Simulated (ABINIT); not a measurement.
# A GW chain in ABINIT: WS2 (Tungstenite), part 3 of 3

How does a plane-wave GW calculation on WS2 (Tungstenite) run from the first input to the gap?

ABINIT 10.8.3; LDA and many-body steps on it, plane waves. Known limits of the many-body steps: not at the basis limit; no spin-orbit coupling.

So far. Step 4 (Empty states on the mesh, 4×4×4 mesh, 68 bands): On this mesh the gap is 1.296 eV. The earlier step found 1.096 eV, so this mesh misses an edge. Step 5 (Screening, 4×4×4 mesh, 62 bands, screening to 106.1 eV): Local fields lower ε∞ by 13 %.

## 6. Self-energy, 4×4×4 mesh, 62 bands, screening to 106.1 eV

The self-energy is evaluated for the states that the input lists, and the levels follow from it, in one-shot runs by the linearised quasiparticle equation.

This step: G0W0 on LDA, plane waves, norm-conserving pseudopotentials.

The input, run.abi:

```
acell 3*1.0 Angstrom
rprim 
  1.579000000014 0.911636075086 6.163333333296
  -1.579000000014 0.911636075086 6.163333333296
  0.000000000000 -1.823272150090 6.163333333308
ntypat 2
znucl 74 16
natom 3
typat 1 2 2
xred 
  0.000000000000 0.000000000000 0.000000000000
  0.249700000000 0.249700000000 0.249700000000
  0.419000000000 0.419000000000 0.419000000000
pp_dirpath "pseudos"
pseudos "W.upf, S.upf"
ecut 29
ngkpt 4 4 4
nshiftk 1
shiftk 0 0 0
kptopt 1
chksymbreak 0
istwfk *1
occopt 1
irdwfk 1
optdriver 4
nband 62
gwcalctyp 0
ecutsigx 29
symsigma 1
nkptgw 3
kptgw 
  0.5000000000 0.5000000000 0.5000000000
  0.2500000000 0.0000000000 0.0000000000
  0.0000000000 0.0000000000 0.0000000000
bdgw 
  11 15
  12 15
  12 15
ecuteps 3.9
irdscr 1
ppmodel 1
indata_prefix "in"
outdata_prefix "out"
tmpdata_prefix "tmp"
```

Command:

```sh
OMP_NUM_THREADS=1 mpirun -n 4 abinit run.abi > log
```

Numbers of over 12 decimals in the logs are rounded to 6 here.

What it wrote:

```text
.Version 10.8.3 of ABINIT. v10.8.2 released Aug 2026.

 Symmetries : space group R3 m (#160); Bravais hR (rhombohedral)
[... echo of the input left out ...]
== DATASET  1 ==================================================================
-   mpi_nproc: 4, omp_nthreads: 1 (-1 if OMP is not activated)

--- !DatasetInfo
iteration_state: {dtset: 1, }
dimensions: {natom: 3, nkpt: 13, mband: 62, nsppol: 1, nspinor: 1, nspden: 1, mpw: 2699, }
cutoff_energies: {ecut:  29.0, pawecutdg:  -1.0, }
electrons: {nelect:   2.60000000E+01, charge:   0.00000000E+00, occopt:   1.00000000E+00, tsmear:   1.00000000E-02, }

 SIGMA: Calculation of the GW corrections

 Based on a program developped by R.W. Godby, V. Olevano, G. Onida, and L. Reining.
 Incorporated in ABINIT by V. Olevano, G.-M. Rignanese, and M. Torrent.
.Using double precision arithmetic ; gwpc =  8

[... cell and pseudopotentials left out ...]
--------------------------------------------------------------------------------

 ==== K-mesh for the wavefunctions ====
 Number of points in the irreducible wedge :    13
[... list of points left out ...]
 Together with  6 symmetry operations and time-reversal symmetry
 yields    64 points in the full Brillouin Zone.

 ==== Q-mesh for screening function ====
 Number of points in the irreducible wedge :    13
[... list of points left out ...]
 Together with  6 symmetry operations and time-reversal symmetry
 yields    64 points in the full Brillouin Zone.

 vcoul_init : cutoff-mode = AUXILIARY_FUNCTION
 q-points for optical limit:   1
     1)      0.000010    0.000020    0.000030
 setmesh: FFT mesh size selected  =    60x   60x   60
          total number of points  =       216000

 Number of electrons calculated from density =   26.0000; Expected =   26.0000
 average of density, n =  0.072378
 r_s =    1.4886
 omega_plasma =   25.9513 [eV]

 === KS Band Gaps ===
  >>>> For spin  1
   Minimum direct gap =   2.2809 [eV], located at k-point      :   0.5000  0.5000  0.5000
   Fundamental gap    =   1.2960 [eV], Top of valence bands at :   0.5000  0.5000  0.5000
                                       Bottom of conduction at :   0.2500  0.0000  0.0000
 SIGMA fundamental parameters:
 PLASMON POLE MODEL  1
 number of plane-waves for SigmaX                 2699
 number of plane-waves for SigmaC and W            137
 number of plane-waves for wavefunctions          2699
 number of bands                                    62
 number of independent spin polarizations            1
 number of spinorial components                      1
 number of k-points in IBZ                          13
 number of q-points in IBZ                          13
 number of symmetry operations                       6
 number of k-points in BZ                           64
 number of q-points in BZ                           64
 number of frequencies for dSigma/dE                 9
 frequency step for dSigma/dE [eV]                0.25
 number of omega for Sigma on real axis              0
 max omega for Sigma on real axis  [eV]           0.00
 zcut for avoiding poles [eV]                     0.10

 EPSILON^-1 parameters (SCR file):
 dimension of the eps^-1 matrix on file            137
 dimension of the eps^-1 matrix used               137
 number of plane-waves for wavefunctions          2699
 number of bands                                    62
 number of q-points in IBZ                          13
 number of frequencies                               2
 number of real frequencies                          1
 number of imag frequencies                          1

 matrix elements of self-energy operator (all in [eV])

 Perturbative Calculation

--- !SelfEnergy_ee
iteration_state: {dtset: 1, }
kpoint     : [   0.500,    0.500,    0.500, ]
spin       : 1
KS_gap     :    2.281
QP_gap     :    2.833
Delta_QP_KS:    0.552
data: !SigmaeeData |
     Band     E0 <VxcDFT>   SigX SigC(E0)      Z dSigC/dE  Sig(E)    E-E0       E
       11   7.055 -15.514 -17.620   2.180   0.786  -0.273 -15.456   0.059   7.113
       12   7.055 -15.514 -17.620   2.180   0.786  -0.273 -15.456   0.059   7.113
       13   9.318 -15.611 -16.370   1.081   0.788  -0.268 -15.357   0.253   9.572
       14  11.599 -15.140 -10.508  -3.609   0.788  -0.269 -14.335   0.805  12.405
       15  11.599 -15.140 -10.508  -3.609   0.788  -0.269 -14.335   0.805  12.405

--- !SelfEnergy_ee
iteration_state: {dtset: 1, }
kpoint     : [   0.250,    0.000,    0.000, ]
spin       : 1
KS_gap     :    2.911
QP_gap     :    3.606
Delta_QP_KS:    0.695
data: !SigmaeeData |
     Band     E0 <VxcDFT>   SigX SigC(E0)      Z dSigC/dE  Sig(E)    E-E0       E
       12   7.406 -13.781 -16.480   2.347   0.784  -0.276 -14.057  -0.276   7.129
       13   7.703 -14.735 -16.447   1.846   0.787  -0.270 -14.629   0.106   7.809
       14  10.614 -14.540 -10.195  -3.339   0.796  -0.256 -13.739   0.800  11.415
       15  11.311 -15.701 -11.082  -3.496   0.787  -0.270 -14.818   0.883  12.195

--- !SelfEnergy_ee
iteration_state: {dtset: 1, }
kpoint     : [   0.000,    0.000,    0.000, ]
spin       : 1
KS_gap     :    3.409
QP_gap     :    4.114
Delta_QP_KS:    0.705
data: !SigmaeeData |
     Band     E0 <VxcDFT>   SigX SigC(E0)      Z dSigC/dE  Sig(E)    E-E0       E
       12   7.773 -13.759 -16.448   2.292   0.785  -0.274 -14.071  -0.312   7.461
       13   8.075 -14.403 -15.808   1.552   0.791  -0.265 -14.287   0.116   8.190
       14  11.483 -15.059 -10.435  -3.585   0.790  -0.266 -14.238   0.821  12.304
       15  11.483 -15.059 -10.435  -3.585   0.790  -0.266 -14.238   0.821  12.304

== END DATASET(S) ==============================================================
================================================================================

 -outvars: echo values of variables after computation  --------
           etotal      0.0000000000E+00
            nband          62
             nkpt          13
          spgroup         160
 [... the other variables as echoed above ...]

 Calculation completed.
```

Wall time 32 s (4 MPI ranks of Intel Xeon at 2.80GHz (Skylake/Cascade Lake), shared host); peak memory 1.4 GiB; 2.1 min of CPU time.

This step gave:

```
G0W0 gap on the points computed              : 1.843 eV
starting gap on the mesh                     : 1.296 eV
k of the valence top                         : 0.5, 0.5, 0.5
k of the conduction bottom                   : 0.25, 0, 0
Z at the valence top                         : 0.788
Z at the conduction bottom                   : 0.796
least direct G0W0 gap on the computed points : 2.833 eV
```

The gap on the mesh goes from 1.30 eV to 1.84 eV, a correction of +0.55 eV. The start differs from the 1.10 eV found before because the two sample other k points.

Limits: finite bands, cutoff and mesh; no spin-orbit coupling. v1 is the top filled band, c1 the lowest empty one. Levels before and after the correction, in eV, zero at the valence-band top of each column:

|  | conduction bottom | valence top |
| --- | --- | --- |
| Kohn-Sham | 1.30 | 0.00 |
| G0W0 | 1.84 | 0.00 |

|  | level | energy (eV) |
| --- | --- | --- |
| Kohn-Sham | (0.5 0.5 0.5) v3-v2 | -2.264 |
| Kohn-Sham | (0.5 0.5 0.5) v1 | 0.000 |
| Kohn-Sham | (0.5 0.5 0.5) c1-c2 | 2.281 |
| Kohn-Sham | (0.25 0 0) v2 | -1.913 |
| Kohn-Sham | (0.25 0 0) v1 | -1.616 |
| Kohn-Sham | (0.25 0 0) c1 | 1.296 |
| Kohn-Sham | (0.25 0 0) c2 | 1.993 |
| G0W0 | (0.5 0.5 0.5) v3-v2 | -2.459 |
| G0W0 | (0.5 0.5 0.5) v1 | 0.000 |
| G0W0 | (0.5 0.5 0.5) c1-c2 | 2.833 |
| G0W0 | (0.25 0 0) v2 | -2.443 |
| G0W0 | (0.25 0 0) v1 | -1.763 |
| G0W0 | (0.25 0 0) c1 | 1.843 |
| G0W0 | (0.25 0 0) c2 | 2.623 |

## 7. Where the time went

Times are wall times on 4 MPI ranks of Intel Xeon at 2.80GHz (Skylake/Cascade Lake), shared host, good to a factor of about two.

| step | time | share | memory (GiB) |
| --- | --- | --- | --- |
| ground state | 2.9 min | 28 % | 0.49 |
| bands along the symmetry lines | 68 s | 11 % | 0.37 |
| empty states on the mesh | 78 s | 13 % | 0.37 |
| screening | 4.4 min | 43 % | 1.8 |
| self-energy | 32 s | 5 % | 1.4 |

## 8. Results

```yaml
lda_gap: 0.94 eV, indirect
g0w0_gap_on_the_mesh: 1.84 eV
g0w0_gap_over_the_zone_rigid_shift: 1.49 eV
gw_settings: 4×4×4 mesh, 62 bands, screening to 106.1 eV, Godby-Needs plasmon pole
known_limits: not at the basis limit; no spin-orbit coupling
```

What this shows: G0W0 moves the gap on the mesh from 1.30 eV to 1.84 eV (+0.55 eV), with Z of 0.79 and 0.80 at the edges. The mesh misses the band edges by 0.35 eV in all; a rigid shift gives 1.49 eV for the zone. Local fields lower the RPA ε∞ on this mesh from 11.99 to 10.40. Only 3 of the mesh's irreducible points were corrected, so a valley elsewhere could overtake. The dearest step here is «screening». Bands and cutoff are finite, so the gap is not at the basis limit. The miss can reach some tenths of an eV and take either sign; the mesh is an error of its own. In the G0W0 run levels were corrected at 3 k points alone, so a gap called «on the mesh» is the least over those, and an edge elsewhere would be missed. A denser mesh or path gives a starting gap of 0.94 eV: the GW mesh misses a band edge, so its gaps are not the fundamental one. The many-body steps are scalar-relativistic: spin-orbit coupling is not in them.

[Paths, hosts, dates, memory and timing lines, banners, echoed tables and standing remarks are left out of the program output.]

[Logs are printed without paths, hosts, clocks, repeated set-up lines and the standing remarks that a program may print on its own settings, such as how far it seeks lower states.]

[Runs of the session that timed out or met a known fault of the program may be left out.]

[Hosts, paths, dates, database ids (printed as entryN), source tags and the programs' standing remarks are cut or masked in the printed files.]

[G0W0 gaps are taken among the corrected bands and points alone; a level outside them can change the order at an edge.]

[Where the unnamed code stands beside ABINIT at settings called matched, ABINIT's density can come from a denser mesh and the files from another edition; pairs whose starting gaps differed by over 0.03 eV were left out, so agreement reads better than it is.]
